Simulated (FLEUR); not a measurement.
# TmMg: parallel and opposed starts

A self-consistent run ends on one state, which hangs on the start. Several orders of TmMg are started in FLEUR and their energies compared.

Main program and level: FLEUR MaX-R8.1; PBE with U = 6 eV on Tm f; all-electron FLAPW, Dirac cores, scalar-relativistic bands.

This is a report of a sequence of runs, with most program output left out.

## (1) The structure

Symmetry: Pm-3m, No. 221, cubic system. Conventional cell: a = 3.749 Å, b = 3.749 Å, c = 3.749 Å, α = 90.00°, β = 90.00°, γ = 90.00°. Nearest to Tm lie 8 Mg at 3.25 Å. Nearest to Mg lie 8 Tm at 3.25 Å. Farther neighbours are not listed.

Coordinates:

```xyz
2
Lattice="3.7490 0.0000 0.0000 0.0000 3.7490 0.0000 0.0000 0.0000 3.7490" Properties=species:S:1:pos:R:3 pbc="T T T"
Tm    1.8745    1.8745    1.8745
Mg    0.0000    0.0000    0.0000
```

## (2) Order 1, typed as ferro +

The parallel start is the test of whether parallel moments hold. The U counters the self-interaction that shrinks the moments of a localised shell.

The file n_mmp_mat seeds the f occupations with whole cubic orbitals by Hund's first rule, so that the U acts from the first pass. inpgen writes inp.xml from crystal.txt; cutoffs, mixing, functional, smearing and local orbitals are then set in the file. The k list default-1 (kpts.xml, not shown) is a Γ-centred 6×6×6 mesh; where the ranks do not divide the number of points, some are split in two of half the weight.

Contents of inp.xml:

```
<?xml version="1.0" encoding="UTF-8" standalone="no"?>
<fleurInput fleurInputVersion="0.39">
   <comment>
      TmMg
   </comment>
   <calculationSetup>
      <cutoffs Kmax="3.6" Gmax="10.8" GmaxXC="10.8" numbands="0"/>
      <scfLoop itmax="130" minDistance="0.0001" maxIterBroyd="15" imix="Anderson" alpha="0.05" precondParam="0.0" spinf="2.0" sdNocoIR="T"/>
      <coreElectrons ctail="T" frcor="F" kcrel="0" coretail_lmax="0"/>
      <xcFunctional name="pbe" relativisticCorrections="F"/>
      <magnetism jspins="2"/>
      <soc l_soc="F" theta="0.0" phi="0.0" spav="F"/>
      <expertModes spex="0" secvar="F"/>
      <geometryOptimization l_f="F" forcealpha="1.0" forcemix="BFGS" epsdisp="0.00001" epsforce="0.00001"/>
      <ldaU l_linMix="F" mixParam="0.05" spinf="1.0"/>
   </calculationSetup>
   <cell>
      <bzIntegration valenceElectrons="33.0" mode="hist" fermiSmearingEnergy="0.00293995">
         <kPointListSelection listName="default-1"/>
         <xi:include xmlns:xi="http://www.w3.org/2001/XInclude" href="kpts.xml"> </xi:include>
      </bzIntegration>
      <xi:include xmlns:xi="http://www.w3.org/2001/XInclude" href="sym.xml"> </xi:include>
      <bulkLattice scale="1.0">
         <bravaisMatrix>
            <row-1>    7.0845832411253999     0.0000000000000000     0.0000000000000000</row-1>
            <row-2>    0.0000000000000000     7.0845832411253999     0.0000000000000000</row-2>
            <row-3>    0.0000000000000000     0.0000000000000000     7.0845832411253999</row-3>
         </bravaisMatrix>
      </bulkLattice>
   </cell>
   <atomSpecies>
      <species name="Thulium (T2.001" element="Tm" atomicNumber="69">
         <mtSphere radius="2.8" gridPoints="925" logIncrement="0.014"/>
         <atomicCutoffs lmax="10" lnonsphr="8"/>
         <electronConfig flipSpins="F">
            <coreConfig>(1s1/2) (2s1/2) (2p1/2) (2p3/2) (3s1/2) (3p1/2) (3p3/2) (4s1/2) (3d3/2) (3d5/2) (4p1/2) (4p3/2) (4d3/2) (4d5/2)</coreConfig>
            <valenceConfig>(5s1/2) (5p1/2) (5p3/2) (6s1/2) (4f5/2) (4f7/2)</valenceConfig>
            <stateOccupation state="(4f5/2)" spinUp="3.0" spinDown="2.5714285714286"/>
            <stateOccupation state="(4f7/2)" spinUp="4.0" spinDown="3.4285714285714"/>
         </electronConfig>
         <energyParameters s="6" p="6" d="5" f="4"/>
         <ldaU l="3" U="6.0" J="0.0" l_amf="F"/>
         <lo type="SCLO" l="0" n="5" eDeriv="0"/>
         <lo type="SCLO" l="1" n="5" eDeriv="0"/>
      </species>
      <species name="Magnesium (Mg)" element="Mg" atomicNumber="12">
         <mtSphere radius="2.8" gridPoints="925" logIncrement="0.013"/>
         <atomicCutoffs lmax="10" lnonsphr="8"/>
         <electronConfig flipSpins="F">
            <coreConfig>(1s1/2)</coreConfig>
            <valenceConfig>(2s1/2) (2p1/2) (2p3/2) (3s1/2)</valenceConfig>
         </electronConfig>
         <energyParameters s="3" p="3" d="3" f="4"/>
         <lo type="SCLO" l="0" n="2" eDeriv="0"/>
         <lo type="SCLO" l="1" n="2" eDeriv="0"/>
      </species>
   </atomSpecies>
   <atomGroups>
      <atomGroup species="Thulium (T2.001">
         <relPos label="                   1">1.000/2.000 1.000/2.000 1.000/2.000</relPos>
         <force calculate="T" relaxXYZ="TTT"/>
      </atomGroup>
      <atomGroup species="Magnesium (Mg)">
         <relPos label="                   2">.0000000000 .0000000000 .0000000000</relPos>
         <force calculate="T" relaxXYZ="TTT"/>
      </atomGroup>
   </atomGroups>
   <output dos="F" band="F" slice="F">
      <bandDOS minEnergy="-.5*Htr" maxEnergy="0.5*Htr" sigma="0.015" storeEVData="T"/>
      <plotting iplot="0" polar="F">
         <plot TwoD="T" vec1="  1.0  0.0  0.0" vec2="  0.0  1.0  0.0" vec3="  0.0  0.0  1.0" zero="  0.0  0.0  0.0" file="plot"/>
      </plotting>
      <moessbauerParams electricFieldGradient="F" isomerShift="F" coreHyperfine="F" valenceHyperfine="F"/>
   </output>
</fleurInput>
```

Contents of crystal.txt:

```
TmMg
&input film=F cartesian=F /
3.74900000000  0.00000000000  0.00000000000
0.00000000000  3.74900000000  0.00000000000
0.00000000000  0.00000000000  3.74900000000
1.8897261246
1.0 1.0 1.0

2
69 0.50000000000  0.50000000000  0.50000000000 : 2.001
12 0.00000000000  0.00000000000  0.00000000000

&kpt div1=6 div2=6 div3=6 gamma=T /
```

Command:

```bash
> OMP_NUM_THREADS=1 inpgen -f crystal.txt > inpgen.log  # inp.xml is then edited as shown
> OMP_NUM_THREADS=1 mpirun -n 4 fleur_MPI > fleur.log
```

The job ended after 34 s (4 MPI ranks of Arm Neoverse N1, shared host; peak memory 0.24 GiB).

Read from the output:

```
free energy                                                       : -375038.3802 eV
program's band gap on this mesh (in a metal only a level spacing) : 5.28e-4 eV
magnetization                                                     : 1.328 μB
final state                                                       : ferromagnetic
largest moment                                                    : 1.303 μB
```

After 27 cycles the largest moment stands at 1.30 μB.

## (3) Run 2 (antiferro q=(0,0,1/2) +-)

An opposed order shows whether neighbours prefer unlike signs.

This order needs a doubled cell of 4 atoms. The mesh is halved along the doubled vector, so that both cells sample the same points. The k list default-1 (kpts.xml, not shown) is a Γ-centred 6×6×3 mesh.

Changes to inp.xml since step 2:

```diff
@@ -17,3 +17,3 @@
    <cell>
-      <bzIntegration valenceElectrons="33.0" mode="hist" fermiSmearingEnergy="0.00293995">
+      <bzIntegration valenceElectrons="66.0" mode="hist" fermiSmearingEnergy="0.00293995">
          <kPointListSelection listName="default-1"/>
@@ -26,3 +26,3 @@
             <row-2>    0.0000000000000000     7.0845832411253999     0.0000000000000000</row-2>
-            <row-3>    0.0000000000000000     0.0000000000000000     7.0845832411253999</row-3>
+            <row-3>    0.0000000000000000     0.0000000000000000    14.1691664822507999</row-3>
          </bravaisMatrix>
@@ -39,2 +39,16 @@
             <stateOccupation state="(4f7/2)" spinUp="4.0" spinDown="3.4285714285714"/>
+         </electronConfig>
+         <energyParameters s="6" p="6" d="5" f="4"/>
+         <ldaU l="3" U="6.0" J="0.0" l_amf="F"/>
+         <lo type="SCLO" l="0" n="5" eDeriv="0"/>
+         <lo type="SCLO" l="1" n="5" eDeriv="0"/>
+      </species>
+      <species name="Thulium (T-2.001" element="Tm" atomicNumber="69">
+         <mtSphere radius="2.8" gridPoints="925" logIncrement="0.014"/>
+         <atomicCutoffs lmax="10" lnonsphr="8"/>
+         <electronConfig flipSpins="F">
+            <coreConfig>(1s1/2) (2s1/2) (2p1/2) (2p3/2) (3s1/2) (3p1/2) (3p3/2) (4s1/2) (3d3/2) (3d5/2) (4p1/2) (4p3/2) (4d3/2) (4d5/2)</coreConfig>
+            <valenceConfig>(5s1/2) (5p1/2) (5p3/2) (6s1/2) (4f5/2) (4f7/2)</valenceConfig>
+            <stateOccupation state="(4f5/2)" spinUp="2.5714285714286" spinDown="3.0"/>
+            <stateOccupation state="(4f7/2)" spinUp="3.4285714285714" spinDown="4.0"/>
          </electronConfig>
@@ -59,3 +73,7 @@
       <atomGroup species="Thulium (T2.001">
-         <relPos label="                   1">1.000/2.000 1.000/2.000 1.000/2.000</relPos>
+         <relPos label="                   1">1.000/2.000 1.000/2.000 .0000000000</relPos>
+         <force calculate="T" relaxXYZ="TTT"/>
+      </atomGroup>
+      <atomGroup species="Thulium (T-2.001">
+         <relPos label="                   2">1.000/2.000 1.000/2.000 1.000/2.000</relPos>
          <force calculate="T" relaxXYZ="TTT"/>
@@ -63,3 +81,4 @@
       <atomGroup species="Magnesium (Mg)">
-         <relPos label="                   2">.0000000000 .0000000000 .0000000000</relPos>
+         <relPos label="                   3">.0000000000 .0000000000 -1.000/4.000</relPos>
+         <relPos label="                   4">.0000000000 .0000000000 1.000/4.000</relPos>
          <force calculate="T" relaxXYZ="TTT"/>
```

Contents of crystal.txt:

```
TmMg
&input film=F cartesian=F /
3.74900000000  0.00000000000  0.00000000000
0.00000000000  3.74900000000  0.00000000000
0.00000000000  0.00000000000  7.49800000000
1.8897261246
1.0 1.0 1.0

4
69 0.50000000000  0.50000000000  0.25000000000 : 2.001
69 0.50000000000  0.50000000000  0.75000000000 : -2.001
12 0.00000000000  0.00000000000  0.00000000000
12 0.00000000000  0.00000000000  0.50000000000

&kpt div1=6 div2=6 div3=3 gamma=T /
```

The job ended after 2.6 min (4 MPI ranks; peak memory 0.36 GiB; 10 min of CPU time).

Spin moment in the muffin-tin sphere by atom:

```tsv
atom	spin moment in the muffin-tin sphere (μB)
Tm1	1.84
Tm2	-1.84
Mg3	0.00
Mg4	0.00
```

This step gave:

| Item | Value |
| --- | --- |
| free energy | -750079.4063 eV |
| program's band gap on this mesh (in a metal only a level spacing) | 1.44e-5 eV |
| magnetization | 0 μB |
| final state | antiferromagnetic |

It lies 1323 meV a seeded atom under the first start (under a U so large a difference can come mostly from another filling of the orbitals), and its largest moment is 1.84 μB against 1.30 μB.

## (4) Order 3, typed as antiferro q=(0,1/2,1/2) +-

The cell is doubled to 4 atoms to hold this order. The mesh is halved along the doubled vector, so that both cells sample the same points. The k list default-1 (kpts.xml, not shown) is a Γ-centred 6×3×6 mesh.

Changes to inp.xml since step 3:

```diff
@@ -25,4 +25,4 @@
             <row-1>    7.0845832411253999     0.0000000000000000     0.0000000000000000</row-1>
-            <row-2>    0.0000000000000000     7.0845832411253999     0.0000000000000000</row-2>
-            <row-3>    0.0000000000000000     0.0000000000000000    14.1691664822507999</row-3>
+            <row-2>    0.0000000000000000    14.1691664822507999     0.0000000000000000</row-2>
+            <row-3>    0.0000000000000000     7.0845832411253999     7.0845832411253999</row-3>
          </bravaisMatrix>
@@ -73,3 +73,3 @@
       <atomGroup species="Thulium (T2.001">
-         <relPos label="                   1">1.000/2.000 1.000/2.000 .0000000000</relPos>
+         <relPos label="                   1">1.000/2.000 .0000000000 1.000/2.000</relPos>
          <force calculate="T" relaxXYZ="TTT"/>
@@ -81,4 +81,4 @@
       <atomGroup species="Magnesium (Mg)">
-         <relPos label="                   3">.0000000000 .0000000000 -1.000/4.000</relPos>
-         <relPos label="                   4">.0000000000 .0000000000 1.000/4.000</relPos>
+         <relPos label="                   3">.0000000000 .0000000000 .0000000000</relPos>
+         <relPos label="                   4">.0000000000 1.000/2.000 .0000000000</relPos>
          <force calculate="T" relaxXYZ="TTT"/>
```

Contents of crystal.txt:

```
TmMg
&input film=F cartesian=F /
3.74900000000  0.00000000000  0.00000000000
0.00000000000  7.49800000000  0.00000000000
0.00000000000  3.74900000000  3.74900000000
1.8897261246
1.0 1.0 1.0

4
69 0.50000000000  0.00000000000  0.50000000000 : 2.001
69 0.50000000000  0.50000000000  0.50000000000 : -2.001
12 0.00000000000  0.00000000000  0.00000000000
12 0.00000000000  0.50000000000  0.00000000000

&kpt div1=6 div2=3 div3=6 gamma=T /
```

It took 14 min on 4 MPI ranks; peak memory 0.43 GiB.

The run stopped without converging, so none of its numbers is a property of the system.

After 130 cycles the density distance stands at 0.0051 me/bohr³, above the threshold of 0.0001.

## (5) Energies of the orders

Free energies are divided by the number of seeded atoms, so that cells of unlike size compare. Wavevectors q in the names are fractions of the primitive cell's reciprocal vectors.

Orders:

```tsv
start	final state	typed order kept	energy over the lowest (meV a seeded atom)	largest sphere moment (μB)	net moment (μB a primitive cell)	mesh matched	CPU time (s)
ferro +	ferromagnetic	yes	1323	1.303	1.328	yes	131.8
antiferro q=(0,0,1/2) +-	antiferromagnetic	yes	0	1.84	0	yes	614.9
```

Eigenvalues of the occupation matrices of the first corrected atom:

```tsv
start	majority spin	minority spin
ferro +	0.99 0.99 0.99 0.99 0.99 0.99 0.99	0.99 0.99 0.99 0.99 0.57 0.57 0.57
antiferro q=(0,0,1/2) +-	1.00 1.00 1.00 1.00 1.00 1.00 1.00	1.00 1.00 1.00 1.00 0.99 0.11 0.11
```

## (6) Results

```json
{
  "moments, largest by run": "1.30, 1.84 μB",
  "spread of the energies": "1323 meV a seeded atom"
}
```

In words: No order can be named lowest. Under a U these runs seem to end in unlike orbital states: the occupations of the corrected shell differ between them, or their energies lie too far apart for exchange. The differences are then no exchange energies. Open f shells have many stationary orbital fillings, so the state need not be the lowest, and spin-only moments miss the orbital part.

[Logs and program files are shortened in this print: banners, set-up blocks, solver, clock and traceback lines can be left out without a mark of their own.]

[Logs are printed without paths, hosts, clocks, repeated set-up lines and the standing remarks that a program may print on its own settings, such as how far it seeks lower states.]

[Hosts, paths, dates, database ids (printed as entryN), source tags and the programs' standing remarks are cut or masked in the printed files.]

[Where a cell is said to come from a database of computed structures, the database is the Materials Project.]
